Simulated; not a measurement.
## MnI2: parallel and opposed starts

A self-consistent run ends on one state, which hangs on the start. Several orders of MnI2 are therefore started and their energies compared.

Program: an electronic-structure code. Level of theory: PBEsol with U = 4 eV on Mn d; plane-wave spin-polarised DFT, collinear, PAW, self-consistent single point; PAW set soft_1. Results are calculated unless marked as measured.

The database entry behind the starting cell has ideal inner coordinates that were not refined, so it need not match the best structure at ambient conditions.

## (1) The structure

Symmetry: P-3m1, No. 164, trigonal system. Conventional cell: a = 4.160 Å, b = 4.160 Å, c = 6.820 Å, α = 90.00°, β = 90.00°, γ = 120.00°. Mn has 6 I at 2.95 Å nearest. Nearest to I lie 3 Mn at 2.95 Å. Farther neighbours and most contacts between anions are not listed.

## (2) Start 1: ferro +

The first start has every moment pointing the same way.

input.yaml

```yaml
crystal:
  lattice:
    - [4.16, 0.0, 0.0]
    - [-2.08, 3.6026656797, 0.0]
    - [0.0, 0.0, 6.82]
  atoms:
    - { symbol: Mn, position: [0.0, 0.0, 0.0], spin: 4.5 }
    - { symbol: I, position: [0.3333333333, 0.6666666667, 0.25] }
    - { symbol: I, position: [0.6666666667, 0.3333333333, 0.75] }
magnetization:
  spin_polarized: true
kpoints:
  mp_grid: { grid: [8, 8, 4] }
hamiltonian:
  xc: pbesol
  hubbard:
    sites: [{ species: Mn, l: d, u_eff: 4.0 }]
    projectors: ortho-atomic
  pseudopotentials: { kind: paw, paw: { folder: soft_1 }, xc_functional: pbe }
scf:
  occupations: { method: fermi_dirac, width: 0.05 }
checkpoint:
  write: ground.run
  compress: false
  write_wavefunctions: false
  write_every: 100000
```

Launch:

```
$ dft run input.yaml --threads 4 --pin off --max-ram 8192MiB --backend cpu --events-out ev --progress --plain --runs-dir out
```

Numbers of over 12 decimals in the logs are rounded to 6 here.

The program printed:

```text
Engine: dft, aarch64-unknown-linux-gnu
Pseudopotentials: kind: paw
Pseudopotential: Mn, paw, valence charge 15, recommended cutoff 420 eV (normal), soft_1/Mn.paw
Pseudopotential: I, paw, valence charge 17, recommended cutoff 420 eV (normal), soft_1/I.paw
Functional definition: PBEsol
  exchange = pbesol_x
  correlation = pbesol_c
Crystal: 3 atoms, lattice volume = 102.212 Å³
Basis set: ecut = 420 eV, 1973 PW (Γ)
Bands: 33, of which v1, the nominal top of the filled ones, is band 25 counted from 1 (24 counted from 0)
Symmetry: 12 space group operations
Space group: P-3m1 (ITA 164), of the structure as read, at distance tolerance 4.7e-5 Å
Magnetic group: BNS 164.85 (UNI 1315), of the structure as read, at distance tolerance 4.7e-5 Å
k-points: 35 of 256
Non-local potential: Mn, projectors of the file, l = 0: 3, l = 1: 2, l = 2: 3, l = 3: 1
Non-local potential: I, projectors of the file, l = 0: 2, l = 1: 2, l = 2: 2, l = 3: 1
PAW form: soft (Blöchl's): semilocal exchange-correlation on the pseudo side does not see the compensation charge
PAW frozen core: Mn, regenerated for the run's functional, and the local potential with it (the file was generated under x = pbe(κ = 0.804, μ = 0.219515), c = pbe(β = 0.066725))
PAW frozen core: I, regenerated for the run's functional, and the local potential with it (the file was generated under x = pbe(κ = 0.804, μ = 0.219515), c = pbe(β = 0.066725))
PAW one-centre angular grid: Mn, 590 points (default); XC on 64 Gauss nodes
PAW one-centre angular grid: I, 590 points (default); XC on 64 Gauss nodes
Initial density: superposition of atomic densities (chi_scale 0.1, normalization cell, long waves kept (reshape's long-wave potential 0.12 eV rms))
Starting moments: Σ|m| = 4.5 μB on 1 of 3 sites
Initial wavefunctions: pseudopotential atomic-orbital guess
Functional: x = pbesol(κ = 0.804, μ = 0.123457), c = pbesol(β = 0.046)
SCF iter   1: F=—  HF=-18735.877181 eV  |F-HF|=—  |Δ(HF+E_count)|=         —  Δρ=1.10e-1 (↑4.19e-2 ↓1.10e-1)  dr2=3.80e1  dr2_m=1.20e0  M=3.679 μB ∫|m|=3.679 μB  β_m=0.30  ethr=3.10e-3  ⟨swp⟩=8.6  Hψ=11200  notcnv=0  defer=6
preconditioner: auto → Kerker (q_TF=auto, 2.414 Å⁻¹)  [metal: Δε(μ)=0.011 eV  Ē_g=9.591 eV  σ=0.050 eV  W_gap=0.05  n_scr=22 (ndim 8)  ℏωp=16.8 eV  f_vac=0.076  D(μ)=8.29/eV (n_scr^D=98)]
spin=Collinear: Kerker preconditioning applied to the charge; magnetization (m = ρ↑ − ρ↓) channel mixes plain (no charge-response kernel on spin).
SCF iter   2: F=—  HF=-18733.783483 eV  |F-HF|=—  |Δ(HF+E_count)|=    2.09e0  Δρ=2.66e-2 (↑1.92e-2 ↓2.66e-2)  dr2=1.26e0  dr2_m=3.04e-1  M=5.000 μB ∫|m|=5.000 μB  β_m=1.00  ethr=3.10e-3  ⟨swp⟩=3.9  Hψ=5595  notcnv=0  defer=99
preconditioner: auto → Resta (q_TF=auto, 2.414 Å⁻¹)  ε∞=4.0  [insulator: Δε(μ)=1.572 eV  Ē_g=9.650 eV  σ=0.050 eV  W_gap=1.00  n_scr=22 (ndim 8)  ℏωp=16.8 eV  f_vac=0.062  D(μ)=0.00/eV (n_scr^D=0)  ε∞_Penn≈4.0]
spin=Collinear: Resta preconditioning applied to the charge; magnetization (m = ρ↑ − ρ↓) channel mixes plain (no charge-response kernel on spin).
SCF iter   3: F=—  HF=-18733.631160 eV  |F-HF|=—  |Δ(HF+E_count)|=   1.52e-1  Δρ=9.14e-3 (↑7.89e-3 ↓9.14e-3)  dr2=4.08e-1  dr2_m=9.86e-3  M=5.000 μB ∫|m|=5.000 μB  β_m=1.00  ethr=2.57e-3  ⟨swp⟩=2.1  Hψ=4327  notcnv=0  defer=154
SCF iter   4: F=—  HF=-18733.672932 eV  |F-HF|=—  |Δ(HF+E_count)|=   4.18e-2  Δρ=5.04e-3 (↑5.04e-3 ↓2.67e-3)  dr2=3.34e-2  dr2_m=8.05e-3  M=5.000 μB ∫|m|=5.000 μB  β_m=0.30  ethr=8.33e-4  ⟨swp⟩=3.1  Hψ=5134  notcnv=0  defer=167
Mixer restart at iter 4: flushing history
spin-set hold released at iteration 4 (site moments contracting): the magnetisation degrees of freedom join the quasi-Newton model from the next iteration; the mixer history was flushed
SCF iter   5: F=—  HF=-18733.757193 eV  |F-HF|=—  |Δ(HF+E_count)|=   8.43e-2  Δρ=2.79e-3 (↑2.73e-3 ↓2.79e-3)  dr2=1.39e-2  dr2_m=4.11e-3  M=5.000 μB ∫|m|=5.000 μB  β_m=0.63  ethr=6.82e-5  ⟨swp⟩=2.1  Hψ=3716  notcnv=0  defer=167
SCF iter   6: F=—  HF=-18733.852937 eV  |F-HF|=—  |Δ(HF+E_count)|=   9.57e-2  Δρ=2.28e-3 (↑2.28e-3 ↓6.08e-4)  dr2=4.95e-3  dr2_m=1.07e-3  M=5.000 μB ∫|m|=5.001 μB  β_m=0.59  ethr=2.83e-5  ⟨swp⟩=2.0  Hψ=4289  notcnv=0  defer=167
SCF iter   7: F=—  HF=-18733.851512 eV  |F-HF|=—  |Δ(HF+E_count)|=   1.43e-3  Δρ=4.01e-4 (↑2.37e-4 ↓4.01e-4)  dr2=5.30e-4  dr2_m=3.19e-5  M=5.000 μB ∫|m|=5.001 μB  β_m=0.72  ethr=1.01e-5  ⟨swp⟩=2.0  Hψ=4549  notcnv=0  defer=167
SCF iter   8: F=—  HF=-18733.851756 eV  |F-HF|=—  |Δ(HF+E_count)|=   2.44e-4  Δρ=1.15e-4 (↑1.15e-4 ↓1.03e-4)  dr2=6.51e-5  dr2_m=2.17e-6  M=5.000 μB ∫|m|=5.001 μB  β_m=0.86  ethr=1.08e-6  ⟨swp⟩=2.0  Hψ=2736  notcnv=0  defer=167
SCF iter   9: F=—  HF=-18733.851844 eV  |F-HF|=—  |Δ(HF+E_count)|=   8.79e-5  Δρ=3.57e-5 (↑2.39e-5 ↓3.57e-5)  dr2=8.82e-6  dr2_m=1.52e-7  M=5.000 μB ∫|m|=5.001 μB  β_m=0.92  ethr=1.33e-7  ⟨swp⟩=2.0  Hψ=2992  notcnv=0  defer=167
SCF iter  10: F=—  HF=-18733.851854 eV  |F-HF|=—  |Δ(HF+E_count)|=   9.85e-6  Δρ=1.18e-5 (↑1.18e-5 ↓8.91e-6)  dr2=4.46e-7  dr2_m=3.09e-8  M=5.000 μB ∫|m|=5.001 μB  β_m=0.96  ethr=1.80e-8  ⟨swp⟩=2.0  Hψ=2756  notcnv=0  defer=167
SCF iter  11: F=-18733.851855 eV  HF=-18733.851855 eV  |F-HF|=1.07e-7  |Δ(HF+E_count)|=   1.21e-6  Δρ=4.34e-6 (↑4.34e-6 ↓3.15e-6)  dr2=6.36e-8  dr2_m=5.77e-10  M=5.000 μB ∫|m|=5.001 μB  ethr=2.04e-10  ⟨swp⟩=3.1  Hψ=4885  notcnv=0
SCF 1 converged in 11 iterations: F = -18733.851855 eV  dr2 = 6.36e-8
  greatest PAW one-centre occupation: 1.000 electrons in one spin orbital (limit 2), on the Mn atom at site 0 (counted from 0), in its partial waves of l = 1
SCF converged after 11 iterations
Magnetization: 5.0000 μB (27.0000 up, 22.0000 down)
Absolute magnetization: 5.0011 μB (∫|ρ↑−ρ↓|, with the PAW one-centre terms)
Spin contamination: 0.0137 ħ² per cell (⟨S²⟩ above its minimum at these occupations)
Per-site moments (μB) at R_I (Å): [(4.652973, 1.214990), (0.038578, 1.214990), (0.038578, 1.214990)]
Free energy (F): -18733.851855 eV
Harris-Foulkes:  -18733.851855 eV  (|F-HF|=1.07e-7)
Internal energy: -18733.851855 eV  (E = F + TS)
E sigma→0 (E₀):  -18733.851855 eV
Fermi energy:    7.489302 eV
--- Per-component energies (eV) ---
  E_band       = -1120.965185
  E_kinetic    = 628.283874
  E_local      = -7424.885798  (includes V_loc(G=0)·N_el)
  E_nonlocal   = 704.082306
  E_hartree    = 3175.105154
  E_xc         = -318.430001
  E_vxc        = -355.154653  (∫ρ·V_xc dr)
  E_hubbard    = 0.492576  (on-site DFT+U / exact-exchange correction)
  E_vhub       = -9.520146  (the Hubbard potential's part of the band-sum identity)
  E_paw        = -10710.556547  (= ΣΔE_a)
  E_vpaw       = -1013.982606  (= ΣTr[D̂ρ^β])
  E_aug_tail   = -0.004855  (compensation charges beyond the density's cutoff)
  E_ewald      = -4788.932487
  E_core_change = 0.993922  (= ΣΔE_core)
  E_smearing   = -0.000000  (= −TS)
  E_closure    = -0.000000  (closes the sum)
  Σ components = -18733.851855   (vs F -18733.851855, Δ=0.00e0)
Occupation matrices written to <dir>
```

It took 4.6 s on 4 threads of Arm Neoverse V1, shared host; peak memory 0.52 GiB; 16 s of CPU time.

Site moment by atom:

```tsv
atom	site moment (μB)
Mn1	4.65
I2	0.04
I3	0.04
```

The run ends ferromagnetic, with moments up to 4.65 μB.

## (3) Start 2: antiferro q=(0,1/2,0) +−

Wavevectors q are in fractions of the reciprocal vectors of the first cell as typed.

Now an order with opposed moments, at the same cutoff and smearing.

To compare like with like, the orbital state of the lowest run so far is carried over.

The cell is doubled to 6 atoms to hold this order.

input.yaml

```yaml
crystal:
  lattice:
    - [4.16, 0.0, 0.0]
    - [-4.16, 7.2053313594, 0.0]
    - [0.0, 0.0, 6.82]
  atoms:
    - { symbol: Mn, position: [0.0, 0.0, 0.0], spin: 4.5 }
    - { symbol: Mn, position: [0.0, 0.5, 0.0], spin: -4.5 }
    - { symbol: I, position: [0.3333333333, 0.3333333334, 0.25] }
    - { symbol: I, position: [0.3333333333, 0.8333333333, 0.25] }
    - { symbol: I, position: [0.6666666667, 0.1666666666, 0.75] }
    - { symbol: I, position: [0.6666666667, 0.6666666666, 0.75] }
magnetization:
  spin_polarized: true
kpoints:
  mp_grid: { grid: [8, 4, 4] }
hamiltonian:
  xc: pbesol
  hubbard:
    occupation_matrices:
      a0_more:
        matrix:
          - [0.998, 0.0, 0.0, 0.0, 0.0]
          - [0.0, 0.9979, 0.0, 0.0, -0.0001]
          - [0.0, 0.0, 0.9979, -0.0001, 0.0]
          - [0.0, 0.0, -0.0001, 0.9979, 0.0]
          - [0.0, -0.0001, 0.0, 0.0, 0.9979]
      a0_less:
        matrix:
          - [0.0175, 0.0, 0.0, 0.0, 0.0]
          - [0.0, 0.0754, 0.0, 0.0, 0.0406]
          - [0.0, 0.0, 0.0754, 0.0406, 0.0]
          - [0.0, 0.0, 0.0406, 0.0462, 0.0]
          - [0.0, 0.0406, 0.0, 0.0, 0.0462]
    sites:
      - { site: 0, l: d, u_eff: 4.0, starting_ns: [{ spin: up, occupation_matrix: a0_more }, { spin: down, occupation_matrix: a0_less }] }
      - { site: 1, l: d, u_eff: 4.0, starting_ns: [{ spin: up, occupation_matrix: a0_less }, { spin: down, occupation_matrix: a0_more }] }
    projectors: ortho-atomic
  pseudopotentials: { kind: paw, paw: { folder: soft_1 }, xc_functional: pbe }
scf:
  occupations: { method: fermi_dirac, width: 0.05 }
  lower_state_search: "off"
checkpoint:
  write: ground.run
  compress: false
  write_wavefunctions: false
  write_every: 100000
```

The program printed:

```text
[...]
Crystal: 6 atoms, lattice volume = 204.424 Å³
Basis set: ecut = 420 eV, 3975 PW (Γ)
Bands: 65, of which v1, the nominal top of the filled ones, is band 49 counted from 1 (48 counted from 0)
Symmetry: 4 space group operations
[...]
k-points: 46 of 128
[...]
Starting moments: Σ|m| = 9 μB on 2 of 6 sites
Starting magnetic order: antiferromagnet; a translation exchanges its spin sublattices: spin-degenerate at every k-point
[...]
WARN: the translation (0, 0.5, 0) carries every atom to within crystal.symmetry.tolerance of an atom of its element with the starting moment reversed, but both spin channels are solved: site 2 translated lies 7.07e-11 (fractional; 3.60e-10 Å) from site 3 (counted from 0 in this solve's list of atoms, which can differ from the deck's where the deck declares a space group, asks for a supercell or sets defects), and one [...]
SCF iter   1: F=—  HF=-37472.104780 eV  |F-HF|=—  |Δ(HF+E_count)|=         —  Δρ=7.63e-2 (↑7.63e-2 ↓7.63e-2)  dr2=6.62e1  dr2_m=1.71e0  M=0.000 μB ∫|m|=7.336 μB  β_m=0.30  ethr=3.10e-3  ⟨swp⟩=7.3  Hψ=24526  notcnv=0  defer=174
[...]
SCF iter  12: F=-37467.699401 eV  HF=-37467.699401 eV  |F-HF|=9.15e-9  |Δ(HF+E_count)|=   2.70e-7  Δρ=1.03e-6 (↑9.57e-7 ↓1.03e-6)  dr2=7.97e-9  dr2_m=1.67e-10  M=0.000 μB ∫|m|=9.823 μB  ethr=1.02e-10  ⟨swp⟩=2.8  Hψ=11234  notcnv=0
SCF 1 converged in 12 iterations: F = -37467.699401 eV  dr2 = 7.97e-9
[...]
SCF converged after 12 iterations
Magnetization: 0.0000 μB (49.0000 up, 49.0000 down)
Absolute magnetization: 9.8260 μB (∫|ρ↑−ρ↓|, with the PAW one-centre terms)
[...]
Per-site moments (μB) at R_I (Å): [(4.641542, 1.214990), (-4.641542, 1.214990), (-0.010971, 1.214990), (0.010971, 1.214990), (0.010971, 1.214990), (-0.010971, 1.214990)]
Free energy (F): -37467.699401 eV
[...]
Internal energy: -37467.699401 eV  (E = F + TS)
E sigma→0 (E₀):  -37467.699401 eV
Fermi energy:    7.363961 eV
[...]
--- Specified on-site occupations, and those of the state reported ---
  electrons in the specified blocks: 10.5006 specified, 10.5102 found
  site 1 (l=d) ↑: largest change of an orbital's occupation 0.0020; electrons 0.2607 specified, 0.2634 found; spectral distance 0.0017
  site 0 (l=d) ↓: largest change of an orbital's occupation 0.0020; electrons 0.2607 specified, 0.2634 found; spectral distance 0.0017
[...]
Occupation matrices written to <dir>
```

Run time: 25 s. Hardware: 4 threads; peak memory 1.3 GiB; 90 s of CPU time.

Site moment by atom:

```tsv
atom	site moment (μB)
Mn1	4.64
Mn2	-4.64
I3	-0.01
I4	0.01
I5	0.01
I6	-0.01
```

The run ends antiferromagnetic, with moments up to 4.64 μB, 0.718 meV an atom above the first run in free energy.

## (4) Ranking

Lowest of the starts tried; no proof of the ground state. Ranking, by row:

```tsv
typed order	final state	order kept	energy over the lowest (meV an atom)	energy (meV a magnetic atom)	largest moment (μB)	net moment (μB a cell)	atoms
ferro +	ferromagnetic	yes	0	0	4.653	5	3
antiferro q=(0,1/2,0) +-	antiferromagnetic	yes	0.718	2.155	4.642	0	6
```

## (5) Summary of results

```yaml
lowest_state_found: ferromagnetic (typed ferro +)
largest_site_moment_in_that_state: 4.65 μB
net_moment_a_cell_in_that_state: 5 μB
next_state: antiferromagnetic, 2.15 meV a magnetic atom higher
```

In words: Of the runs that finished, the ferromagnetic state from the start «ferro +» lies lowest, with moments up to 4.65 μB, 2.2 meV a magnetic atom below the next, an antiferromagnetic state. The moments on Mn change by no more than 1 % between the orders, so they keep their size. A coupling run on the lowest state with moments reads a negative rotation (-0.85 meV a cell at q = (0.00, 0.00, -0.50) of its cell, a point of a coarse mesh), so another order, collinear or not, may lie lower; for orders in the ranking the self-consistent energies outweigh this reading.

To bear in mind: Only 2 distinct end states were reached, which is no proof of the ground state: further patterns and wavevectors are not in the ranking. The cell is a database entry; whether it is the phase that this substance takes at low temperature was not checked, so the results belong to this structure alone.

[Logs and program files are shortened in this print: banners, set-up blocks, solver, clock and traceback lines can be left out without a mark of their own.]

[Logs are printed without paths, hosts, clocks, repeated set-up lines and the standing remarks that a program may print on its own settings, such as how far it seeks lower states.]

[Hosts, paths, dates, database ids (printed as entryN), source tags and the programs' standing remarks are cut or masked in the printed files.]

[Where a cell is said to come from a database of computed structures, the database is the Materials Project.]
